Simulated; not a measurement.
## The AlP/GaP superlattice along [001]: levels across the interface

Wanted: how the levels line up in the AlP/GaP superlattice along [001].

Main program and level: unnamed code; DFT, LDA, plane-wave PAW, default files, scalar-relativistic.

Report form: the programs' logs are mostly left out.

## (1) The starting structure

The cell holds 16 atoms: 4 Al, 8 P and 4 Ga. Its edges and angles: a = 3.854 Å, b = 3.854 Å, c = 21.494 Å, α = 90.0°, β = 90.0°, γ = 90.0°. It derives from AlP and GaP. How the cell was made: superlattice; lower half AlP; upper half GaP; 8 atomic planes a side; in-plane lattice 5.4505 Å as the cubic edge. The structure's axis is c.

## (2) Bands by layer

The main run: states along the in-plane path, weighed by the side they lie on, with the projected DOS and the planar potential.

input.yaml reads:

```yaml
crystal:
  lattice:
    - [3.8540855109, 0.0, 0.0]
    - [0.0, 3.8540855109, 0.0]
    - [0.0, 0.0, 21.4944118656]
  atoms:
    - { symbol: Al, position: [0.0, 0.0, -0.0013174391] }
    - { symbol: P, position: [0.5, 0.0, 0.0615917101] }
    - { symbol: Al, position: [0.5, 0.5, 0.1245529447] }
    - { symbol: P, position: [0.0, 0.5, 0.187524078] }
    - { symbol: Al, position: [0.0, 0.0, 0.2504952113] }
    - { symbol: P, position: [0.5, 0.0, 0.3134564459] }
    - { symbol: Al, position: [0.5, 0.5, 0.3763655952] }
    - { symbol: P, position: [0.0, 0.5, 0.4390752746] }
    - { symbol: Ga, position: [0.0, 0.0, 0.5013880831] }
    - { symbol: P, position: [0.5, 0.0, 0.5634678064] }
    - { symbol: Ga, position: [0.5, 0.5, 0.6254865008] }
    - { symbol: P, position: [0.0, 0.5, 0.687524078] }
    - { symbol: Ga, position: [0.0, 0.0, 0.7495616553] }
    - { symbol: P, position: [0.5, 0.0, 0.8115803497] }
    - { symbol: Ga, position: [0.5, 0.5, 0.873660073] }
    - { symbol: P, position: [0.0, 0.5, 0.9359728815] }
kpoints:
  mp_grid: { grid: [6, 6, 2] }
scf:
  occupations: { method: fermi_dirac, width: 0.02 }
  n_extra_bands: 17
hamiltonian:
  xc: lda
  pseudopotentials: { kind: paw }
output:
  forces: true
  stress: true
  write_potential: true
  volumetric_format: []
  efg: { contact_densities: true }
  dos:
    projected: true
    de: 0.05
    e_range: [-30, 12]
    nscf_kmesh: { grid: [10, 10, 2] }
    method: { smearing: { sigma: 0.1, scheme: gaussian } }
  eigenstates:
    kpoints:
      - [0.5, 0.5, 0.0]
      - [0.46428571, 0.46428571, 0.0]
      - [0.42857143, 0.42857143, 0.0]
      - [0.39285714, 0.39285714, 0.0]
      - [0.35714286, 0.35714286, 0.0]
      - [0.32142857, 0.32142857, 0.0]
      # [... 26 more points ...]
      - [0.5, 0.4, 0.0]
      - [0.5, 0.45, 0.0]
    e_range: [-8.0, 6.0]
    unfold:
      supercell_matrix: [[1, 0, 0], [0, 1, 0], [0, 0, 1]]
      layers: { axis: 3, edges: [0.12752, 0.31002, 0.62753, 0.81002] }
```

Run with:

```console
> dft run input.yaml --threads 4 --pin off --max-ram 10240MiB --backend cpu --events-out ev --progress --plain --runs-dir out
```

Run time: 70 s. Hardware: 4 threads of Arm Neoverse V1, shared host; peak memory 1.2 GiB; 4.6 min of CPU time.

This step gave:

| Quantity | Value |
| --- | --- |
| free energy | -22695.1747 eV |
| Fermi energy | 6.713 eV |
| symmetry operations | 8 |
| pressure | -0.5738 GPa |
| gap on the k-mesh | 1.197 eV |
| zero of energy | valence-band maximum |
| share of occupied states in no projected shell | 0.0041 of the occupied states in the window |

A(k,E), total over k along the path and E. Zero: valence-band maximum.

Values in eV⁻¹, 12 rows by 16 columns, each cell a mean:
```
 3.2  4.0  5.2  6.0  7.2  6.0  5.9  5.3  3.4  1.9  2.3  3.8  4.9  4.1  3.3  3.3
 5.0  4.8  4.0  1.9  2.5  5.5  4.4  5.1  4.6  5.5  4.7  3.6  3.8  5.0  4.8  4.9
 3.5  3.0  1.4  0.5  0.3  2.4  4.4  3.4  2.1  1.2  1.6  1.5  0.4  1.1  3.0  3.5
 0.7  0.4  0.3  0.2  0.3  0.6  1.3  0.8  0.5  0.4  0.3  0.3  0.2  0.2  0.4  0.7
 0.2  0.2  0.3  0.6  2.1  3.9  4.4  4.3  3.5  2.1  1.0  0.8  0.4  0.3  0.2  0.2
 0.3  0.5  1.6  4.5  4.9  5.0  5.3  4.6  5.1  7.1  8.8  8.5  4.5  1.2  0.4  0.3
 2.8  5.4  6.6  4.8  4.5  6.0  6.9  6.7  5.3  4.2  3.6  4.7  7.2  6.7  5.1  2.8
10.3  6.7  4.0  4.2  6.3  4.7  3.8  4.1  4.0  2.8  2.2  2.2  4.2  7.1  7.5 10.4
 3.0  4.0  4.7  5.2  2.8  2.0  1.1  1.9  2.5  2.6  1.6  0.7  0.7  1.5  3.5  3.0
 1.1  2.3  3.4  2.8  2.0  1.5  1.6  1.5  2.0  2.2  2.2  2.2  2.3  2.3  1.7  1.1
 3.5  3.4  2.9  2.1  1.7  1.2  0.9  1.1  1.8  2.9  3.6  3.9  4.0  4.1  3.6  3.5
 3.6  2.7  1.5  0.9  0.7  0.7  0.7  0.7  0.7  1.1  1.9  2.0  1.8  1.8  3.1  3.6
```
Columns: k along the path (Å⁻¹) from 0 to 2.78; rows upwards: E (eV) from -7.10 to 3.96.

A(k,E), AlP middle over k along the path and E. Zero: valence-band maximum.

Values in eV⁻¹, 12 rows by 16 columns, each cell a mean:
```
0.60 0.70 0.91 1.16 1.18 1.10 1.08 0.96 0.72 0.41 0.57 0.95 1.05 0.71 0.58 0.62
0.86 0.82 0.81 0.34 0.43 0.82 0.77 0.80 0.61 0.88 0.79 0.50 0.60 0.95 0.79 0.85
0.74 0.68 0.30 0.09 0.06 0.45 0.68 0.56 0.38 0.16 0.15 0.15 0.07 0.26 0.72 0.74
0.17 0.09 0.05 0.04 0.05 0.10 0.26 0.15 0.08 0.06 0.05 0.05 0.04 0.05 0.08 0.17
0.05 0.05 0.05 0.09 0.27 0.52 0.59 0.57 0.45 0.26 0.15 0.12 0.07 0.05 0.04 0.05
0.07 0.09 0.28 0.79 0.95 1.07 1.14 1.00 1.03 1.31 1.52 1.43 0.76 0.21 0.08 0.07
0.58 1.04 1.23 0.94 0.91 1.19 1.43 1.35 1.03 0.76 0.68 0.90 1.33 1.25 1.00 0.58
1.84 1.18 0.76 0.82 1.17 0.78 0.58 0.68 0.75 0.54 0.39 0.36 0.67 1.24 1.34 1.86
0.52 0.70 0.90 0.95 0.51 0.40 0.22 0.37 0.48 0.52 0.32 0.13 0.13 0.22 0.54 0.51
0.31 0.67 0.87 0.68 0.49 0.36 0.38 0.37 0.50 0.54 0.56 0.62 0.67 0.74 0.52 0.30
1.14 0.80 0.43 0.25 0.20 0.15 0.12 0.14 0.26 0.55 0.81 0.85 0.82 0.78 0.99 1.15
0.08 0.06 0.04 0.04 0.04 0.05 0.06 0.05 0.04 0.05 0.10 0.12 0.10 0.07 0.06 0.08
```
Columns: k along the path (Å⁻¹) from 0 to 2.78; rows upwards: E (eV) from -7.10 to 3.96.

A(k,E), GaP middle over k along the path and E. Zero: valence-band maximum.

Ten even steps from '0' (0.04 eV⁻¹) to '9' (2.06 eV⁻¹), each cell a mean:
```
01334424696466665221100001233433410
44334565339633333411000112335320154
54344320113663236543334443344433235
34542111000355654345554223101356643
22111100000034443210001120000001222
11000000000001210000000000000000011
00000000000000000000000000000000000
00000000000112321100000000000000000
00000000023565455554211000000000000
00000002543233433334556664200000000
00000144333433432334568779853100000
00014753222255455443443333566741000
44586334344645555533112223453468644
99964311345554344432222100137545799
97422345574212222232210122212665689
22455445511210001213221000000013322
00001132121000000020210000000000000
00000211100000100002021011110000000
00002221111111111111212211111100000
00143222111000000012222344455541000
45754432221111111122345555555679854
65321000000000000000000011000001256
```
Columns: k along the path (Å⁻¹) from 0 to 2.78; rows upwards: E (eV) from -7.10 to 3.96.

Peaks of A(k,E) at the labelled points: for each region the eleven nearest the zero at most, each over 6 % of that point's highest, less those above the energy where the solved bands run out; weight and spread sum the levels within three half widths or 0.3 eV, so near peaks share levels. Peaks of the spectral function, the first 40 of 83 rows:

```tsv
point	weight on	E (eV)	A (1/eV)	weight near the peak	rms spread of levels (eV)
M	total	-6.7	7.622	4	0.057
M	total	-5.6	6.112	4	0.105
M	total	-5.46	6.093	4	0.105
M	total	-3	16.81	10	0.137
M	total	-2.5	10.17	7	0.223
M	total	1.34	4.666	2	0.02
M	total	1.94	5.157	2	0
M	total	2.56	8.362	4	0.059
M	total	3.14	9.169	4	0.006
M	AlP middle	-5.62	2.249	1.436	0.103
M	AlP middle	-3.54	1.217	0.58	0.113
M	AlP middle	-2.98	3.02	1.666	0.118
M	AlP middle	-2.5	2.128	1.59	0.224
M	AlP middle	1.34	1.229	0.548	0.019
M	AlP middle	1.94	0.87	0.324	0
M	AlP middle	2.56	1.421	0.657	0.054
M	AlP middle	3.16	1.739	0.767	0.006
M	GaP middle	-6.7	2.718	1.46	0.057
M	GaP middle	-3.02	3.089	1.998	0.148
M	GaP middle	-2.5	1.576	1.041	0.223
M	GaP middle	1.34	0.514	0.201	0.019
M	GaP middle	1.94	0.979	0.393	0
M	GaP middle	2.6	1.682	0.778	0.047
M	GaP middle	3.14	1.674	0.721	0.006
Γ	total	-6.3	2.254	1	0
Γ	total	-5.14	3.455	2	0.08
Γ	total	-3.34	4.738	2	0.018
Γ	total	-2.34	10.07	6	0.136
Γ	total	-1.64	10.41	6	0.121
Γ	total	-0.7	8.983	4	0.033
Γ	total	-0.02	6.958	3	0.021
Γ	total	1.54	5.233	4	0.233
Γ	total	2.18	7.383	6	0.221
Γ	total	3.36	5.506	4	0.172
Γ	total	3.88	7.843	6	0.161
Γ	AlP middle	-3.34	0.909	0.391	0.018
Γ	AlP middle	-2.32	2.206	1.069	0.093
Γ	AlP middle	-1.64	2.058	1.206	0.12
Γ	AlP middle	-0.74	1.996	0.891	0.023
Γ	AlP middle	-0.02	0.701	0.267	0.022
```

The DOS has structure finer than the step of the table below, so its rows give means over 1 eV, whole bins alone (the curve runs from -16.4 to 3.67 eV). Peaks (eV: height): total -14.5: 147; P 3p -5.4: 5.60, -3.5: 5.88, -2.1: 8.94, -1.5: 9.51; P 3s -14.6: 1.14, -9.9: 6.23, -9.5: 6.62, 2.9: 1.48; Ga 4p -9.5: 1.66, -2.1: 1.88, -1.5: 1.69, 2.8: 1.83; Al 3p -9.6: 1.72, -2.1: 1.85, 2.9: 2.09, 3.4: 2.29.

The DOS by E, zero at the valence-band maximum; means over each step; 7 of 8 lines; values in states/eV/cell:

```tsv
E (eV)	total	P 3p	P 3s	Ga 4p	Al 3p	Ga 4s	Al 3s
-15	20.7	0.0945	0.206	0.0427	0.00518	0.0103	0.00159
-14	19.3	0.0740	0.0278	0.00866	0.00193	0.00191	4.0e-4
-13	0.00312	3.3e-5	0.00151	1.1e-4	6.0e-5	0.00126	1.1e-4
-12	1.31	0.0417	0.593	0.152	0.0630	0.317	0.123
-11	4.24	0.178	2.02	0.528	0.513	0.513	0.413
-10	9.14	0.232	5.26	1.12	1.39	0.511	0.438
-9	1.31	0.00862	0.839	0.249	0.150	0.0151	0.0119
-8	0	0	0	0	0	0	0
-7	0.628	0.280	0.0182	0.0281	0.00650	0.286	0.00299
-6	6.02	2.79	0.341	0.450	0.226	1.72	0.434
-5	5.67	2.99	0.432	0.213	0.398	0.354	1.23
-4	4.98	2.86	0.322	0.704	0.576	0.210	0.264
-3	9.28	5.69	0.271	1.45	1.29	0.219	0.268
-2	12.2	8.21	0.182	1.66	1.66	0.149	0.175
-1	8.19	6.14	0.0640	0.984	0.773	0.0519	0.0497
0	1.07	0.881	0.00407	0.113	0.0435	0.00251	0.00377
1	0.168	0.00950	0.0368	0.0213	0.0702	0.00570	0.00395
2	3.76	0.607	0.569	0.615	0.790	0.412	0.226
3	11.0	2.33	1.32	1.51	1.87	1.25	1.03
```

Sums over each group's atoms; a table of it gives point samples, which can step over narrow peaks. The DOS of the group by E, zero at the valence-band maximum; 7 of 16 lines; values in states/eV:

```tsv
E (eV)	other atoms: P 3p	other atoms: P 3s	other atoms: Ga 4p	other atoms: Al 3p	AlP middle: P 3p	GaP middle: P 3p	other atoms: Ga 4s
-13	0	0	0	0	0	0	0
-12	0.0292	0.506	0.114	0.0382	7.2e-4	0.0125	0.309
-11	0.146	1.52	0.431	0.387	0.0183	0.0300	0.426
-10	0.205	4.28	0.929	1.11	0.0273	0.0428	0.404
-9	3.4e-5	0.0101	0.00331	0.00148	2.7e-6	2.4e-6	4.5e-5
-8	0	0	0	0	0	0	0
-7	0.00407	0	8.0e-6	5.0e-6	2.3e-6	0.00145	0.00464
-6	2.26	0.299	0.389	0.223	0.0540	0.322	1.45
-5	2.11	0.375	0.170	0.294	0.468	0.161	0.220
-4	1.21	0.152	0.320	0.244	0.200	0.218	0.101
-3	4.06	0.201	1.09	0.887	0.647	0.693	0.180
-2	5.94	0.118	1.25	1.22	1.09	0.907	0.0891
-1	5.15	0.0444	0.796	0.632	0.936	0.764	0.0336
0	0.385	0.00141	0.0415	0.0162	0.0227	0.112	0.00105
1	2.2e-4	0.00194	7.4e-4	0.00418	0	2.3e-5	3.2e-4
2	0.410	0.437	0.435	0.619	0.0476	0.0710	0.342
3	1.79	1.04	1.16	1.30	0.185	0.446	1.07
```

Simulated valence spectra by photon energy, shown to 13 eV, since a deeper line would dwarf them at some energies; the 100 % can be that line's tail at the edge; this run's widths, added to any smearing of the DOS itself: Gaussian 0.35 eV, Lorentzian 0.2 eV plus 0.05 an eV of depth. Table of intensity by binding energy, zero at the valence-band maximum; values in % of the maximum within 13 eV:

```tsv
binding energy (eV)	21.2 eV	150 eV	1253.6 eV	1486.7 eV	5414.7 eV
-1.0	2.17	2.23	1.99	1.76	0.878
-0.5	3.75	3.14	2.70	2.40	1.17
0.0	13.7	8.45	6.59	5.83	2.46
0.5	39.6	21.8	16.6	14.8	6.04
1.0	77.0	41.1	31.6	28.2	12.1
1.5	97.1	51.5	41.1	37.0	17.4
2.0	99.0	52.5	44.2	40.1	20.8
2.5	92.9	49.5	44.4	40.8	23.5
3.0	73.9	40.3	39.2	36.4	23.7
3.5	64.2	35.8	36.6	34.2	23.6
4.0	38.7	24.0	27.3	26.0	20.4
4.5	27.9	20.5	26.6	25.7	23.2
5.0	37.6	27.2	36.0	35.0	32.2
5.5	43.4	31.2	43.0	42.1	41.5
6.0	32.2	25.5	41.5	41.6	50.0
6.5	23.7	20.8	35.7	36.0	46.0
7.0	8.08	10.6	15.4	15.0	16.2
7.5	3.99	8.60	11.0	10.4	8.96
8.0	3.20	9.36	12.2	11.4	9.13
8.5	3.77	12.0	17.2	16.4	13.6
9.0	7.36	19.7	34.4	33.7	30.9
9.5	17.3	38.8	79.2	79.0	77.6
10.0	21.5	48.4	99.7	99.7	99.7
10.5	17.5	44.6	85.3	84.6	83.3
11.0	10.9	40.2	67.0	65.3	60.6
11.5	-	40.5	55.7	52.7	43.2
12.0	-	46.6	50.8	45.8	28.9
12.5	-	63.9	56.6	48.3	18.5
```

Maxima picked by a test of local sharpness, so broad peaks and shoulders can be missing; peaks within 0.45 eV of a curve's cut are left out. Valence peaks, by row:

```tsv
photon energy (eV)	binding energy (eV)	height (% of the maximum within 13 eV)	main shell	its share (%)
21.2	9.954	21.56	P 3s	39.79
21.2	5.354	45.33	P 3p	77.08
21.2	2.154	100	P 3p	81
21.2	1.654	98.57	P 3p	83.04
150	14.5	1038	Ga 3d	99.78
150	10	48.52	P 3s	52.54
150	5.354	32.2	P 3p	57.71
150	2.154	53.13	P 3p	81.06
1254	14.5	800.2	Ga 3d	99.37
1254	9.954	100	P 3s	73
1254	6.204	43.38	Ga 4s	49.12
1254	5.404	43.55	Al 3s	25.85
1254	2.254	45.89	P 3p	55.22
1487	14.5	651.3	Ga 3d	99.22
1487	9.954	100	P 3s	75.08
1487	6.204	43.8	Ga 4s	53.15
1487	5.404	42.54	Al 3s	26.82
1487	2.254	41.92	P 3p	51.64
5415	14.5	103.2	Ga 3d	94.79
5415	9.954	100	P 3s	81.3
5415	6.254	55.58	Ga 4s	77.39
```

The planar mean, electrostatic potential oscillates, so the rows of the table below give means over windows of 1 Å about each position, cut where the curve ends. Its maxima inside the range that stand out by 2 % of the span (Å: eV): 2.7: -1.45, 5.4: -1.45, 8.1: -1.45, 10.3: -2.35, 13.9: -2.38, 15.7: -2.38, 19.3: -2.35. Its minima: 1.3: -5.98, 4.0: -5.98, 6.7: -5.98, 9.4: -5.94, 12.1: -5.93, 14.8: -5.93, 17.5: -5.93, 20.2: -5.94.

From the valence-band maximum. The planar mean, electrostatic potential by z; means over each step:

```tsv
z (Å)	planar mean, electrostatic potential (eV)
0	-1.72
1	-4.45
2	-3.05
3	-1.97
4	-5.05
5	-2.09
6	-2.82
7	-4.64
8	-1.71
9	-4.04
10	-3.64
11	-2.47
12	-4.96
13	-2.78
14	-3.02
15	-4.76
16	-2.43
17	-4.09
18	-3.71
19	-2.45
20	-4.94
21	-2.51
```

Shapes are the site's partial DOS without matrix elements, which overweights lines from ligand s bands. Intensity against emission energy less the core level's binding energy, zero at the valence-band maximum; read off at these points; 7 of 15 lines; values in % of the unpolarised maximum:

```tsv
emission energy less the core level's binding energy (eV)	Al K-beta	Al K-beta, E along x	Al K-beta, E along y	Al K-beta, E along z	Al L2,3	P K-beta	P K-beta, E along x
-16.00	0.903	0.906	0.906	0.898	0.290	0.534	0.536
-15.50	1.10	1.10	1.10	1.09	0.360	0.757	0.760
-15.00	1.40	1.41	1.41	1.39	0.483	1.21	1.21
-14.50	1.75	1.76	1.76	1.74	0.635	1.58	1.59
-14.00	2.08	2.08	2.08	2.08	0.766	1.29	1.30
-13.50	2.65	2.64	2.64	2.67	1.06	0.990	0.997
-13.00	3.75	3.71	3.71	3.83	1.74	0.955	0.961
-12.50	6.00	5.89	5.89	6.22	3.73	1.13	1.13
-12.00	10.8	10.7	10.7	11.1	9.52	1.53	1.54
-11.50	19.8	19.8	19.8	19.8	18.6	2.14	2.16
-11.00	33.1	33.4	33.4	32.5	25.1	2.83	2.85
-10.50	49.1	49.6	49.6	48.2	29.0	3.36	3.38
-10.00	59.7	60.0	60.0	59.1	26.7	3.39	3.40
-9.93	59.8	60.1	60.1	59.2	25.3	3.35	3.36
-9.50	47.4	47.6	47.6	47.0	13.2	2.89	2.90
-9.00	23.0	23.0	23.0	22.9	4.52	2.59	2.60
-8.50	11.0	11.0	11.0	10.9	2.36	2.87	2.90
-8.00	7.01	7.07	7.07	6.88	1.89	3.80	3.85
-7.50	5.86	5.99	5.99	5.59	2.06	5.94	6.08
-7.00	6.68	7.06	7.06	5.91	3.25	11.7	12.1
-6.50	10.7	11.7	11.7	8.66	9.17	23.7	23.9
-6.00	17.4	18.1	18.1	15.9	29.3	32.9	32.7
-5.50	25.8	24.9	24.9	27.5	90.5	40.0	40.3
-5.00	26.6	25.6	25.6	28.5	73.8	38.3	38.7
-4.50	25.8	25.4	25.4	26.7	32.9	34.3	34.5
-4.00	41.0	41.2	41.2	40.6	19.6	43.8	43.9
-3.50	65.7	65.9	65.9	65.2	20.2	61.7	61.9
-3.00	80.3	80.7	80.7	79.5	19.5	75.5	75.8
-2.50	96.5	96.8	96.8	96.0	17.6	91.5	91.9
-2.23	100.0	99.9	99.9	100	15.7	97.6	97.7
-2.00	97.5	97.5	97.5	97.6	12.7	99.7	99.8
-1.50	82.0	82.4	82.4	81.3	8.48	97.2	97.0
-1.00	53.8	54.0	54.0	53.4	4.14	78.9	77.9
-0.50	25.1	25.2	25.2	24.8	1.67	47.5	46.2
0.00	10.2	10.4	10.4	9.90	0.599	21.9	21.1
0.50	4.96	5.01	5.01	4.87	0.323	9.25	9.03
1.00	3.17	3.19	3.19	3.14	0.261	5.20	5.12
```

Shapes are the site's partial DOS without matrix elements, which overweights lines from ligand s bands. Emission peaks, by row:

```tsv
line	energy (eV)	height (%)
Al K-beta	-9.954	59.9
Al K-beta	-5.254	27.57
Al K-beta	-2.254	100
Al K-beta, E along x	-9.954	60.19
Al K-beta, E along x	-5.254	26.44
Al K-beta, E along x	-2.254	99.94
Al K-beta, E along y	-9.954	60.19
Al K-beta, E along y	-5.254	26.44
Al K-beta, E along y	-2.254	99.94
Al K-beta, E along z	-9.954	59.33
Al K-beta, E along z	-5.254	29.82
Al K-beta, E along z	-2.204	100.2
Al L2,3	-10.3	29.59
Al L2,3	-5.354	100
Al L2,3	-3.354	20.58
P K-beta	-5.304	40.95
P K-beta	-1.854	100
P K-beta, E along x	-5.304	41.41
P K-beta, E along x	-1.854	100.1
P K-beta, E along y	-5.304	41.41
P K-beta, E along y	-1.854	100.1
P K-beta, E along z	-5.354	40.08
P K-beta, E along z	-1.854	99.76
P L2,3	-9.904	100
P L2,3	-5.104	10.8
Ga K-beta valence	-10.05	46.32
Ga K-beta valence	-2.354	100
Ga K-beta valence, E along x	-10.05	46.8
Ga K-beta valence, E along x	-2.354	100.4
Ga K-beta valence, E along y	-10.05	46.8
Ga K-beta valence, E along y	-2.354	100.4
Ga K-beta valence, E along z	-10.05	45.35
Ga K-beta valence, E along z	-2.304	99.15
Ga L3-N1	-10.55	40.34
Ga L3-N1	-6.204	100
```

Broadened DOS, unweighted empty DOS against E, zero at the valence-band maximum; read off at these points:

```tsv
E (eV)	broadened DOS, unweighted empty DOS (states/eV/cell)
-0.93	0
-0.83	0
-0.63	0
-0.53	0
-0.33	0
-0.23	0
-0.13	0
-0.03	0
0.07	0
0.17	0
0.27	0
0.47	2.3e-4
0.57	9.3e-4
0.77	0.00985
0.87	0.0262
0.97	0.0619
1.17	0.252
1.27	0.436
1.37	0.683
1.57	1.34
1.67	1.77
1.87	2.86
1.97	3.50
2.07	4.18
2.27	5.80
2.37	6.81
2.47	7.94
2.67	10.0
2.77	10.7
2.97	11.1
3.07	11.0
```

Recipe: projected DOS times atomic cross section and asymmetry factor (linear light, 0° from the polarisation), occupied states only, Fermi edge at 300 K, a Lorentzian width of 0.2 eV growing by 0.05 eV per eV of binding energy, and a resolution of 0.35 eV. Curves are cut 10 eV under the photon energy, above any shell that the free atom's threshold puts out of reach, or at the lower edge of the window: 11.2 eV at 21.2 eV, 16.5 eV at 150 eV, 16.5 eV at 1253.6 eV, 16.5 eV at 1486.7 eV and 16.5 eV at 5414.7 eV. Matrix elements of the solid and inelastic losses aren't modelled, nor non-dipole terms, which matter above 3 keV.

Share of each shell in the spectrum's area (%), by photon energy:

```tsv
shell	21.2 eV	150 eV	1253.6 eV	1486.7 eV	5414.7 eV
Al 3s	3.4	0.6	1.8	2.1	5.2
P 3s	4.8	3.6	11.7	14.1	38.7
P 3p	73.3	8.8	6.0	5.9	3.7
Ga 4s	0.2	0.6	3.5	4.5	20.9
Ga 4p	17.4	0.3	2.1	2.5	4.3
Ga 3d	0.0	85.3	74.5	70.6	27.2
```

Regions along c: AlP middle from 2.7 to 6.7 Å, GaP middle from 13.5 to 17.4 Å.

States with weight above 0.08 nearest the zero at M of the zone, within the window kept, -6.8 to 3.9 eV (levels that the program groups as degenerate share a row):

```tsv
E (eV)	weight, total	weight, AlP middle	weight, GaP middle
-2.50	1.00	0.26	0.18
-2.50	1.00	0.19	0.11
-2.49	2.00	0.41	0.31
1.31	1.00	0.21	0.07
1.35	1.00	0.34	0.13
1.94	2.00	0.32	0.39
2.47	1.00	0.16	0.06
2.55	1.00	0.07	0.07
2.57	1.00	0.31	0.37
2.64	1.00	0.12	0.28
```

States with weight above 0.08 nearest the zero at Γ of the zone, within the window kept, -6.8 to 3.9 eV (levels that the program groups as degenerate share a row):

```tsv
E (eV)	weight, total	weight, AlP middle	weight, GaP middle
-1.65	2.00	0.47	0.47
-1.41	1.00	0.35	0.17
-1.39	1.00	0.08	0.14
-0.74	2.00	0.76	0.30
-0.68	2.00	0.13	0.24
-0.04	2.00	0.15	0.60
0.00	1.00	0.12	0.24
1.21	1.00	0.37	0.02
1.48	1.00	0.06	0.23
1.58	1.00	0.02	0.40
```

The largest force component on a free atom is 0.001 eV/Å, so the atoms are at rest for these settings too.

(Part 1 of 2 ends here.)

[Logs are printed without paths, hosts, clocks, repeated set-up lines and the standing remarks that a program may print on its own settings, such as how far it seeks lower states.]

[Hosts, paths, dates, database ids (printed as entryN), source tags and the programs' standing remarks are cut or masked in the printed files.]

[Maps of the electrostatic potential energy from the program leave out the sawtooth potential of an applied field or a dipole correction, so their vacuum need not be flat; work functions include it.]
